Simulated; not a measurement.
# Charge state −1 of V_Ca-P_O in CaO (Fm-3m)

Aim: the structure, spin and electronic states of V_Ca-P_O in CaO (Fm-3m) with charge −1. The model is a cell of 32 host atoms with 1 site emptied and P put on another atom's site.

Program: an electronic-structure code. Level of theory: plane-wave PAW DFT, PBEsol; relaxation and single points of a defect supercell at fixed charge in a uniform background. Results are calculated unless marked as measured.

## Step 1: The starting structure

The cell holds 31 atoms: 15 Ca, 15 O and 1 P. Its edges and angles: a = 8.257 Å, b = 8.257 Å, c = 8.257 Å, α = 109.5°, β = 109.5°, γ = 109.5°. It derives from CaO (space group Fm-3m). Nearest the centre at fractional (0.125, 0.375, 0.250): P17 at 1.19 Å, O26 at 2.66 Å, O18 at 2.66 Å, Ca13 at 2.66 Å, Ca1 at 2.66 Å, Ca3 at 2.66 Å, Ca6 at 2.66 Å, O23 at 2.66 Å. The cell carries charge −1.

The host's dielectric constants go in as inputs: 3.86 for the electrons alone, 15.74 with the ions, computed on the host (DFPT, PBEsol).

The cell's shortest repeat is 8.3 Å.

The run is spin-polarised, with the moment locked to 2 μB.

## Step 2: Geometry, PBEsol

Random displacements of about 0.05 Å break the site symmetry at the start, so that the relaxation can reach a distorted minimum if there is one. Forces are taken at one point at (¼, ¼, ¼). The cell holds 1 electron more than the neutral one, with a uniform background that keeps it neutral on the whole. The moment is locked at 2 μB to get this spin state; other moments, where tried, are runs of their own.

The input, qm1_M2.relax/input.yaml:

```yaml
crystal:
  lattice:
    - [-4.76713815, 4.76713815, 4.76713815]
    - [4.76713815, -4.76713815, 4.76713815]
    - [4.76713815, 4.76713815, -4.76713815]
  atoms:
    - { symbol: Ca, position: [0.0, 0.0, 0.0] }
    - { symbol: Ca, position: [0.0, 0.25, 0.75] }
    - { symbol: Ca, position: [0.0, 0.5, 0.5] }
    - { symbol: Ca, position: [0.0, 0.75, 0.25] }
    - { symbol: Ca, position: [0.25, 0.0, 0.75] }
    - { symbol: Ca, position: [0.25, 0.25, 0.5] }
    - { symbol: Ca, position: [0.25, 0.5, 0.25] }
    - { symbol: Ca, position: [0.25, 0.75, 0.0] }
    - { symbol: Ca, position: [0.5, 0.0, 0.5] }
    - { symbol: Ca, position: [0.5, 0.25, 0.25] }
    - { symbol: Ca, position: [0.5, 0.5, 0.0] }
    - { symbol: Ca, position: [0.5, 0.75, 0.75] }
    - { symbol: Ca, position: [0.75, 0.0, 0.25] }
    - { symbol: Ca, position: [0.75, 0.25, 0.0] }
    - { symbol: Ca, position: [0.75, 0.5, 0.75] }
    - { symbol: Ca, position: [0.75, 0.75, 0.5] }
    - { symbol: O, position: [0.0, 0.0, 0.5] }
    - { symbol: O, position: [0.0, 0.25, 0.25] }
    - { symbol: O, position: [0.0, 0.5, 0.0] }
    - { symbol: O, position: [0.0, 0.75, 0.75] }
    - { symbol: O, position: [0.25, 0.0, 0.25] }
    - { symbol: O, position: [0.25, 0.25, 0.0] }
    - { symbol: O, position: [0.25, 0.5, 0.75] }
    - { symbol: O, position: [0.25, 0.75, 0.5] }
    - { symbol: O, position: [0.5, 0.0, 0.0] }
    - { symbol: O, position: [0.5, 0.25, 0.75] }
    - { symbol: O, position: [0.5, 0.5, 0.5] }
    - { symbol: O, position: [0.5, 0.75, 0.25] }
    - { symbol: O, position: [0.75, 0.0, 0.75] }
    - { symbol: O, position: [0.75, 0.25, 0.5] }
    - { symbol: O, position: [0.75, 0.5, 0.25] }
    - { symbol: O, position: [0.75, 0.75, 0.0] }
  supercell: [1, 1, 1]
  defects: [{ vacancy: 6 }, { substitution: { at: 17, symbol: P } }]
total_charge: -1
basis:
  ecutwfc: 420
  xc_grid: 2
hamiltonian:
  xc: pbesol
kpoints:
  mp_grid: { grid: [1, 1, 1], shift: [0.25, 0.25, 0.25] }
magnetization:
  spin_polarized: true
  initial_magnetization: 2
  spin_locking: { lock_magnetization: hard }
scf:
  occupations: { method: fixed }
  max_iter: 60
output:
  forces: true
  charged_corrections:
    epsilon: 3.86
    static_epsilon: 15.74
    defect_position: [0.125, 0.375, 0.25]
relax:
  f_tol: 0.02
  max_steps: 80
  random_displacement: { amplitude: 0.05, seed: 8868 }
checkpoint:
  write: "../qm1_M2.relax.run"
  compress: false
  write_wavefunctions: true
  write_every: 100000
```

Started as:

```console
$ dft run input.yaml --threads 2 --pin off --max-ram 3768MiB --backend cpu --events-out ev --progress --plain --runs-dir out
```

Numbers of over 12 decimals in the logs are rounded to 6 here.

Log:

```text
[... repeated set-up lines and file paths are left out, and long positions are rounded to six places ...]
Engine: dft, aarch64-unknown-linux-gnu
Pseudopotentials: kind: paw
Pseudopotential: Ca, paw, valence charge 10, recommended cutoff 420 eV (normal), Ca.paw
Pseudopotential: O, paw, valence charge 6, recommended cutoff 420 eV (normal), O.paw
Pseudopotential: P, paw, valence charge 5, recommended cutoff 420 eV (normal), P.paw
Functional definition: PBEsol
  exchange = pbesol_x
  correlation = pbesol_c
Crystal: 31 atoms, lattice volume = 433.344 Å³
Basis set: ecut = 420 eV, 8391 PW (Γ), exchange–correlation on 120×120×120 points (8 copies of the dense FFT grid, shifted against one another)
Bands: 155, of which v1, the nominal top of the filled ones, is band 123 counted from 1 (122 counted from 0)
Symmetry: 1 space group operations
k-points: 1
Non-local potential: Ca, projectors of the file, l = 0: 3, l = 1: 2, l = 2: 2
Non-local potential: O, projectors of the file, l = 0: 2, l = 1: 2, l = 2: 1
Non-local potential: P, projectors of the file, l = 0: 2, l = 1: 2, l = 2: 2
PAW form: soft (Blöchl's): semilocal exchange-correlation on the pseudo side does not see the compensation charge
PAW frozen core: Ca, regenerated for the run's functional, and the local potential with it (the file was generated under x = pbe(κ = 0.804, μ = 0.219515), c = pbe(β = 0.066725))
PAW frozen core: O, regenerated for the run's functional, and the local potential with it (the file was generated under x = pbe(κ = 0.804, μ = 0.219515), c = pbe(β = 0.066725))
PAW frozen core: P, regenerated for the run's functional, and the local potential with it (the file was generated under x = pbe(κ = 0.804, μ = 0.219515), c = pbe(β = 0.066725))
PAW one-centre angular grid: Ca, 110 points (default); XC on 64 Gauss nodes
PAW one-centre angular grid: O, 110 points (default); XC on 64 Gauss nodes
PAW one-centre angular grid: P, 110 points (default); XC on 64 Gauss nodes
Initial density: superposition of atomic densities (chi_scale 0.1, normalization cell, long waves kept (reshape's long-wave potential 0.22 eV rms))
Starting moments: Σ|m| = 2 μB on 31 of 31 sites
Initial wavefunctions: pseudopotential atomic-orbital guess
Functional: x = pbesol(κ = 0.804, μ = 0.123457), c = pbesol(β = 0.046)
SCF iter   1: F=—  HF=-36115.187455 eV  |F-HF|=—  |Δ(HF+E_count)|=         —  Δρ=7.65e-2 (↑6.59e-2 ↓7.65e-2)  dr2=1.10e2  dr2_m=5.42e-1  M=2.000 μB ∫|m|=2.050 μB  β_m=0.30  ethr=3.10e-3  ⟨swp⟩=8.0  Hψ=1130  notcnv=0  defer=56
preconditioner: auto → Resta (q_TF=auto, 2.483 Å⁻¹)  ε∞=3.5  [insulator: Δε(μ)=0.784 eV  Ē_g=16.594 eV  n_scr=134 (ndim 8)  ℏωp=26.2 eV  f_vac=0.001  ε∞_Penn≈3.5]
spin=Collinear: Resta preconditioning applied to the charge; magnetization (m = ρ↑ − ρ↓) channel mixes plain (no charge-response kernel on spin).
SCF iter   2: F=—  HF=-36095.657051 eV  |F-HF|=—  |Δ(HF+E_count)|=    1.95e1  Δρ=2.31e-2 (↑1.89e-2 ↓2.31e-2)  dr2=9.72e0  dr2_m=3.19e-1  M=2.000 μB ∫|m|=2.090 μB  β_m=0.33  ethr=3.10e-3  ⟨swp⟩=4.5  Hψ=631  notcnv=0  defer=57
SCF iter   3: F=—  HF=-36094.368030 eV  |F-HF|=—  |Δ(HF+E_count)|=    1.29e0  Δρ=1.90e-2 (↑1.21e-2 ↓1.90e-2)  dr2=4.26e0  dr2_m=2.35e-1  M=2.000 μB ∫|m|=2.135 μB  β_m=0.43  ethr=3.10e-3  ⟨swp⟩=2.5  Hψ=450  notcnv=0  defer=58
SCF iter   4: F=—  HF=-36094.324477 eV  |F-HF|=—  |Δ(HF+E_count)|=   4.36e-2  Δρ=1.84e-2 (↑8.26e-3 ↓1.84e-2)  dr2=4.28e0  dr2_m=2.03e-1  M=2.000 μB ∫|m|=2.123 μB  β_m=0.44  ethr=1.73e-3  ⟨swp⟩=2.5  Hψ=381  notcnv=0  defer=60
SCF iter   5: F=—  HF=-36094.090573 eV  |F-HF|=—  |Δ(HF+E_count)|=   2.34e-1  Δρ=1.05e-2 (↑4.25e-3 ↓1.05e-2)  dr2=1.08e0  dr2_m=9.40e-2  M=2.000 μB ∫|m|=2.156 μB  β_m=0.43  ethr=1.73e-3  ⟨swp⟩=2.5  Hψ=329  notcnv=0  defer=57
SCF iter   6: F=—  HF=-36094.067545 eV  |F-HF|=—  |Δ(HF+E_count)|=   2.30e-2  Δρ=6.98e-3 (↑2.27e-3 ↓6.98e-3)  dr2=4.31e-1  dr2_m=4.27e-2  M=2.000 μB ∫|m|=2.144 μB  β_m=0.50  ethr=4.39e-4  ⟨swp⟩=3.0  Hψ=366  notcnv=0  defer=59
SCF iter   7: F=—  HF=-36094.057701 eV  |F-HF|=—  |Δ(HF+E_count)|=   9.84e-3  Δρ=3.71e-3 (↑7.44e-4 ↓3.71e-3)  dr2=1.18e-1  dr2_m=1.46e-2  M=2.000 μB ∫|m|=2.129 μB  β_m=0.58  ethr=1.75e-4  ⟨swp⟩=2.5  Hψ=363  notcnv=0  defer=60
SCF iter   8: F=—  HF=-36094.062127 eV  |F-HF|=—  |Δ(HF+E_count)|=   4.43e-3  Δρ=1.13e-2 (↑4.63e-4 ↓1.13e-2)  dr2=1.12e0  dr2_m=1.25e-1  M=2.000 μB ∫|m|=2.109 μB  β_m=0.47  ethr=4.81e-5  ⟨swp⟩=3.5  Hψ=337  notcnv=0  defer=60  recentre
SCF iter   9: F=—  HF=-36094.064017 eV  |F-HF|=—  |Δ(HF+E_count)|=   1.89e-3  Δρ=3.81e-3 (↑3.61e-4 ↓3.81e-3)  dr2=1.30e-1  dr2_m=1.36e-2  M=2.000 μB ∫|m|=2.125 μB  β_m=0.38  ethr=4.81e-5  ⟨swp⟩=2.5  Hψ=363  notcnv=0  defer=60
SCF iter  10: F=—  HF=-36094.060212 eV  |F-HF|=—  |Δ(HF+E_count)|=   3.81e-3  Δρ=2.91e-3 (↑1.64e-4 ↓2.91e-3)  dr2=7.36e-2  dr2_m=8.38e-3  M=2.000 μB ∫|m|=2.121 μB  β_m=0.41  ethr=4.81e-5  ⟨swp⟩=2.0  Hψ=266  notcnv=0  defer=57
SCF iter  11: F=—  HF=-36094.057961 eV  |F-HF|=—  |Δ(HF+E_count)|=   2.25e-3  Δρ=1.74e-3 (↑1.05e-4 ↓1.74e-3)  dr2=2.57e-2  dr2_m=3.08e-3  M=2.000 μB ∫|m|=2.114 μB  β_m=0.54  ethr=2.99e-5  ⟨swp⟩=1.5  Hψ=297  notcnv=0  defer=59
SCF iter  12: F=—  HF=-36094.057305 eV  |F-HF|=—  |Δ(HF+E_count)|=   6.56e-4  Δρ=1.05e-3 (↑1.11e-4 ↓1.05e-3)  dr2=9.18e-3  dr2_m=1.15e-3  M=2.000 μB ∫|m|=2.111 μB  β_m=0.59  ethr=1.04e-5  ⟨swp⟩=2.5  Hψ=293  notcnv=0  defer=60
SCF iter  13: F=—  HF=-36094.057991 eV  |F-HF|=—  |Δ(HF+E_count)|=   6.86e-4  Δρ=2.28e-4 (↑6.75e-5 ↓2.28e-4)  dr2=4.18e-4  dr2_m=4.54e-5  M=2.000 μB ∫|m|=2.108 μB  β_m=0.52  ethr=3.73e-6  ⟨swp⟩=1.5  Hψ=289  notcnv=0  defer=60
SCF iter  14: F=—  HF=-36094.058006 eV  |F-HF|=—  |Δ(HF+E_count)|=   1.49e-5  Δρ=5.34e-4 (↑2.29e-5 ↓5.34e-4)  dr2=2.40e-3  dr2_m=2.80e-4  M=2.000 μB ∫|m|=2.110 μB  β_m=0.52  ethr=1.70e-7  ⟨swp⟩=2.5  Hψ=339  notcnv=0  defer=60
SCF iter  15: F=—  HF=-36094.057981 eV  |F-HF|=—  |Δ(HF+E_count)|=   2.48e-5  Δρ=1.85e-4 (↑1.83e-5 ↓1.85e-4)  dr2=2.61e-4  dr2_m=3.22e-5  M=2.000 μB ∫|m|=2.108 μB  β_m=0.41  ethr=1.70e-7  ⟨swp⟩=1.5  Hψ=313  notcnv=0  defer=60
SCF iter  16: F=—  HF=-36094.057978 eV  |F-HF|=—  |Δ(HF+E_count)|=   3.21e-6  Δρ=8.99e-5 (↑5.10e-6 ↓8.99e-5)  dr2=6.53e-5  dr2_m=7.92e-6  M=2.000 μB ∫|m|=2.108 μB  β_m=0.47  ethr=1.06e-7  ⟨swp⟩=1.0  Hψ=263  notcnv=0  defer=60
SCF iter  17: F=—  HF=-36094.057977 eV  |F-HF|=—  |Δ(HF+E_count)|=   4.60e-7  Δρ=3.60e-5 (↑4.34e-6 ↓3.60e-5)  dr2=1.20e-5  dr2_m=1.27e-6  M=2.000 μB ∫|m|=2.109 μB  β_m=0.39  ethr=2.66e-8  ⟨swp⟩=2.0  Hψ=286  notcnv=0  defer=60
[...]
SCF iter   7: F=-36097.367059 eV  HF=-36097.367059 eV  |F-HF|=5.27e-8  |Δ(HF+E_count)|=   3.65e-8  Δρ=2.93e-6 (↑1.57e-6 ↓2.93e-6)  dr2=7.42e-8  dr2_m=5.39e-9  M=2.000 μB ∫|m|=2.103 μB  β_m=0.65  ethr=2.45e-11  ⟨swp⟩=2.0  Hψ=824  notcnv=0
iter 8 did not close the SCF: its close was put off for a magnetic moment that had not settled (scf_convergence_deferred on its scf_iter line)
SCF iter   8: F=-36097.367059 eV  HF=-36097.367059 eV  |F-HF|=1.29e-9  |Δ(HF+E_count)|=   5.31e-9  Δρ=1.07e-6 (↑5.80e-7 ↓1.07e-6)  dr2=6.72e-9  dr2_m=1.21e-9  M=2.000 μB ∫|m|=2.103 μB  β_m=0.82  ethr=2.45e-11  ⟨swp⟩=2.0  Hψ=740  notcnv=0
SCF iter   9: F=-36097.367059 eV  HF=-36097.367059 eV  |F-HF|=3.57e-9  |Δ(HF+E_count)|=   2.94e-9  Δρ=8.24e-7 (↑3.93e-7 ↓8.24e-7)  dr2=5.38e-9  dr2_m=4.74e-10  M=2.000 μB ∫|m|=2.103 μB  ethr=2.73e-12  ⟨swp⟩=1.5  Hψ=846  notcnv=0
SCF 9 converged in 9 iterations: F = -36097.367059 eV  dr2 = 5.38e-9
relax step   9: F+E_penalty+E_count = -36097.36705872 eV  Δ(F+E_penalty+E_count) = -2.279e-4 eV  max|allowed force component| = 1.081e-2 eV/Å  Δτ_max = 0.0040 Å  (9 SCF iters, accepted)
NSCF: frozen V_eff on 1 k-points
the band table was solved once a step of the walk had ended and its energy, with any forces and stress, was formed, with the checks that follow a solve (1556 applications of the Hamiltonian). They found nothing against the state; [...]
SCF converged after 9 iterations
Stability checked in part: among states of this total moment the steps that led to this state did not find it unstable. No probe was made; neither looks for a lower state of another moment (fixed_total_moment; see scf.lower_state_search)
Magnetization: 2.0000 μB (124.0000 up, 122.0000 down)
Absolute magnetization: 2.1064 μB (∫|ρ↑−ρ↓|, with the PAW one-centre terms)
Spin contamination: 0.0055 ħ² per cell (⟨S²⟩ above its minimum at these occupations)
Per-site moments (μB) at R_I (Å): [(0.013246, 0.915699), (-0.00131933, 0.961438), (0.013503, 0.915870), [... 28 left out ...]
Free energy (F): -36097.367059 eV
Harris-Foulkes:  -36097.367059 eV  (|F-HF|=3.57e-9)
Internal energy: -36097.367059 eV  (E = F + TS)
E sigma→0 (E₀):  -36097.367059 eV
Fermi energy:    8.690959 (↑ 8.333915, ↓ 8.690959) eV
--- Per-component energies (eV) ---
  E_band       = -1518.815314
  E_kinetic    = 6923.211135
  E_local      = -14243.921410  (includes V_loc(G=0)·N_el)
  E_nonlocal   = 1731.981663
  E_hartree    = 4828.009764
  E_xc         = -3230.885052
  E_vxc        = -4071.052995  (∫ρ·V_xc dr)
  E_paw        = -15391.202305  (= ΣΔE_a)
  E_vpaw       = -1515.089372  (= ΣTr[D̂ρ^β])
  E_aug_tail   = 0.036240  (compensation charges beyond the density's cutoff)
  E_ewald      = -16716.954424
  E_core_change = 2.357329  (= ΣΔE_core)
  E_smearing   = -0.000000  (= −TS)
  E_closure    = -0.000000  (closes the sum)
  E_deformation_potential = -18.990996  (in the stress; not in F)
  Σ components = -36097.367059   (vs F -36097.367059, Δ=0.00e0)
--- Forces (eV/Å), atoms counted from 1 ---
  atom   1  Ca     0.00378882    -0.00007559     0.00380969
  atom   2  Ca     0.00219180     0.00283755     0.00536543
  atom   3  Ca    -0.00003080    -0.00028228    -0.00472074
  atom   4  Ca     0.00006841    -0.00129062    -0.00758906
  atom   5  Ca     0.00733916    -0.00245367     0.00034400
  atom   6  Ca     0.00423066    -0.00193578     0.00047009
  atom   7  Ca    -0.00299007    -0.00149865    -0.00133746
  atom   8  Ca     0.00141499    -0.00082061     0.00257742
  atom   9  Ca     0.00178825    -0.00359689     0.01081061
  atom  10  Ca    -0.00236257     0.00646423    -0.00697220
  atom  11  Ca    -0.00238325    -0.00219515    -0.00568499
  atom  12  Ca    -0.00380340     0.00193903     0.00427985
  atom  13  Ca     0.00377263     0.00068445    -0.00214695
  atom  14  Ca     0.00385098     0.00124919    -0.00044224
  atom  15  Ca    -0.01045513     0.00098465    -0.00234051
  atom  16  O     -0.00006759    -0.00225494     0.00110409
  atom  17  P      0.00881409    -0.00004330    -0.00094747
  atom  18  O     -0.00136481     0.00485608    -0.00091803
  atom  19  O      0.00185617     0.00181987     0.00040149
  atom  20  O      0.00271654    -0.00241897    -0.00041405
  atom  21  O     -0.00780937     0.00007706     0.00257318
  atom  22  O     -0.00026068    -0.00136357     0.00024406
  atom  23  O     -0.00474853    -0.00058792    -0.00124908
  atom  24  O     -0.00183177     0.00274828    -0.00033132
  atom  25  O     -0.00240230    -0.00231198     0.00191483
  atom  26  O     -0.00192297     0.00320089    -0.00107536
  atom  27  O      0.00249799    -0.00277798     0.00208203
  atom  28  O      0.00004397    -0.00011663    -0.00103934
  atom  29  O     -0.00281606    -0.00007584    -0.00063930
  atom  30  O      0.00048589     0.00136781     0.00082420
  atom  31  O      0.00037286    -0.00212558     0.00103506
  max |Σ_I F_I| component: 1.61e-5 eV/Å
--- Charged-cell corrections in eV (Makov–Payne, q = -1.000 e, ε = 15.740) ---
  F (periodic)     = -36097.367059  (uncorrected; the corrections below are reported, never added to it)
  E_corr1          = +0.174598  (monopole, q²α_M/2εL)
  F Makov-Payne    = -36097.192461  (F + E_corr1; no measured alignment; for a localised charge, not one spread in a band: unchecked)
  no potential alignment in this run, which stands beside a crystal: run the host's input off dft write-host-input, and read the two finished runs by dft place-levels (neither reads a slab, a wire or a sheet, whose cell leaves a vacuum)
--- Band table (eV) ---
  k-point 0 ↑: bands = ["-29.8775", "-29.8615", "-29.8553", "-29.8418", [... 147 left out ...] "15.0221", "15.1539", "15.2322", "15.2481"]
  k-point 0 ↓: bands = ["-29.8757", "-29.8570", "-29.8508", "-29.8300", [... 147 left out ...] "15.0906", "15.2102", "15.2439", "15.3166"]
--- Relaxed structure (9 steps of the walk, 9 accepted, 0 SCFs on fresh bases) ---
  F+E_penalty+E_count = -36097.36705872 eV   max|allowed force component| = 1.081e-2 eV/Å
  atoms:
    - { symbol: Ca, position: [-0.001627, -0.020750, -0.016387] }
    - { symbol: Ca, position: [-0.001436, 0.249596, 0.757163] }
    - { symbol: Ca, position: [-0.006352, 0.514122, 0.512671] }
    - { symbol: Ca, position: [0.000338, 0.736610, 0.248245] }
    - { symbol: Ca, position: [0.245647, -0.003448, 0.748496] }
    - { symbol: Ca, position: [0.263256, 0.244169, 0.512954] }
    - { symbol: Ca, position: [0.250218, 0.741649, 0.006020] }
    - { symbol: Ca, position: [0.492387, -0.016270, 0.490523] }
    - { symbol: Ca, position: [0.485640, 0.250900, 0.248363] }
    - { symbol: Ca, position: [0.490910, 0.501278, 0.006148] }
    - { symbol: Ca, position: [0.489924, 0.740838, 0.739533] }
    - { symbol: Ca, position: [0.746966, -0.002086, 0.248374] }
    - { symbol: Ca, position: [0.729200, 0.249809, -0.016219] }
    - { symbol: Ca, position: [0.745481, 0.496360, 0.747983] }
    - { symbol: Ca, position: [0.733149, 0.743444, 0.490557] }
    - { symbol: O, position: [-0.002974, -0.001692, 0.496193] }
    - { symbol: P, position: [0.089916, 0.340031, 0.248085] }
    - { symbol: O, position: [-0.020590, 0.496152, -0.021701] }
    - { symbol: O, position: [-0.004974, 0.745856, 0.748031] }
    - { symbol: O, position: [0.248201, -0.012242, 0.248343] }
    - { symbol: O, position: [0.244632, 0.230526, -0.020848] }
    - { symbol: O, position: [0.245261, 0.496025, 0.749600] }
    - { symbol: O, position: [0.249181, 0.765557, 0.518056] }
    - { symbol: O, position: [0.499705, 0.000262, 0.000642] }
    - { symbol: O, position: [0.495073, 0.245954, 0.748481] }
    - { symbol: O, position: [0.514459, 0.500093, 0.517798] }
    - { symbol: O, position: [0.516221, 0.767008, 0.248324] }
    - { symbol: O, position: [0.743904, -0.005227, 0.747032] }
    - { symbol: O, position: [0.747396, 0.247850, 0.495953] }
    - { symbol: O, position: [0.737135, 0.498916, 0.248234] }
    - { symbol: O, position: [0.749179, 0.750509, 0.000567] }
```

It took 3.8 min on 2 threads of Arm Neoverse N1, shared host; peak memory 1 GiB.

Relaxation path:

| step | energy less that of the first step (eV) | largest force component (eV/Å) |
| --- | --- | --- |
| 1 | 0.0000 | 3.6251 |
| 2 | -2.5838 | 1.3965 |
| 3 | -2.8858 | 1.1265 |
| 4 | -3.1467 | 0.6907 |
| 5 | -3.2791 | 0.3054 |
| 6 | -3.2841 | 0.3747 |
| 7 | -3.3021 | 0.0942 |
| 8 | -3.3089 | 0.0227 |
| 9 | -3.3091 | 0.0108 |

The atoms that moved most (Å, from the sites as typed, ahead of the random displacement, the mean shift of all atoms taken out):

| atom | dx | dy | dz | length |
| --- | --- | --- | --- | --- |
| P17 | -0.005 | 0.002 | 0.865 | 0.865 |
| O18 | -0.020 | -0.171 | -0.015 | 0.173 |
| O23 | 0.168 | 0.020 | -0.017 | 0.170 |
| Ca1 | -0.165 | 0.025 | -0.030 | 0.170 |
| Ca6 | -0.025 | 0.165 | -0.028 | 0.169 |
| O26 | 0.020 | 0.166 | -0.017 | 0.168 |
| Ca13 | 0.025 | -0.163 | -0.024 | 0.167 |
| Ca3 | 0.162 | -0.025 | -0.025 | 0.166 |

Final coordinates:

```xyz
31
Lattice="-4.7671 4.7671 4.7671 4.7671 -4.7671 4.7671 4.7671 4.7671 -4.7671" Properties=species:S:1:pos:R:3 pbc="T T T"
Ca   -0.1693    0.0130   -0.0286
Ca    4.8062    2.4128   -2.4265
Ca    4.9251   -0.0372   -0.0234
Ca    4.6933   -2.3265    2.3297
Ca    2.3807    4.7557   -2.4136
Ca    2.3543    2.5363   -0.0264
Ca    2.3714   -2.3140    4.6997
Ca   -0.0865    4.7632   -0.0687
Ca    0.0649    2.3030    2.3272
Ca    0.0787   -0.0201    4.7006
Ca    4.7216    2.3293    2.3418
Ca   -2.3868    4.7549    2.3669
Ca   -2.3626    2.2080    4.7444
Ca    2.3781    4.7533    2.3543
Ca    2.3876    2.2895    4.7006
O     2.3715    2.3593   -2.3877
P     2.3750   -0.0097    0.8670
O     2.3599   -2.5668    2.3705
O     7.1453   -0.0133   -0.0341
O    -0.0577    2.4255   -0.0590
O    -0.1666   -0.0321    2.3645
O     4.7689    2.3780   -0.0396
O     4.9313    0.0080    2.3678
O    -2.3779    2.3840    2.3803
O     2.3805    4.7557   -0.0355
O     2.3999    2.5369    2.3681
O     2.3793   -0.0117    4.9335
O    -0.0100    7.1324   -0.0398
O    -0.0171    4.7457    2.3802
O     0.0477    2.3190    4.7091
O     0.0090   -0.0036    7.1465
```

The largest force component ends at 0.0108 eV/Å, within the tolerance of 0.02 eV/Å. The energy fell by 3.31 eV, counted from the randomly displaced start.

Neighbours of the ideal centre at the end:

| atom | distance (Å) |
| --- | --- |
| P17 | 0.325 |
| O26 | 2.796 |
| O23 | 2.806 |
| O21 | 2.807 |
| Ca6 | 2.814 |
| Ca3 | 2.817 |
| O18 | 2.825 |
| Ca1 | 2.830 |
| Ca13 | 2.833 |

[end of part 1 of 2]

[Logs are printed without paths, hosts, clocks, repeated set-up lines and the standing remarks that a program may print on its own settings, such as how far it seeks lower states.]

[Hosts, paths, dates, database ids (printed as entryN), source tags and the programs' standing remarks are cut or masked in the printed files.]

[A defect's name tells the site on which it was built; relaxed atoms can leave that site.]

[For some hosts the program warned that the k-mesh of the response run may be too coarse for force constants and the static dielectric constant; such warnings are not shown here.]
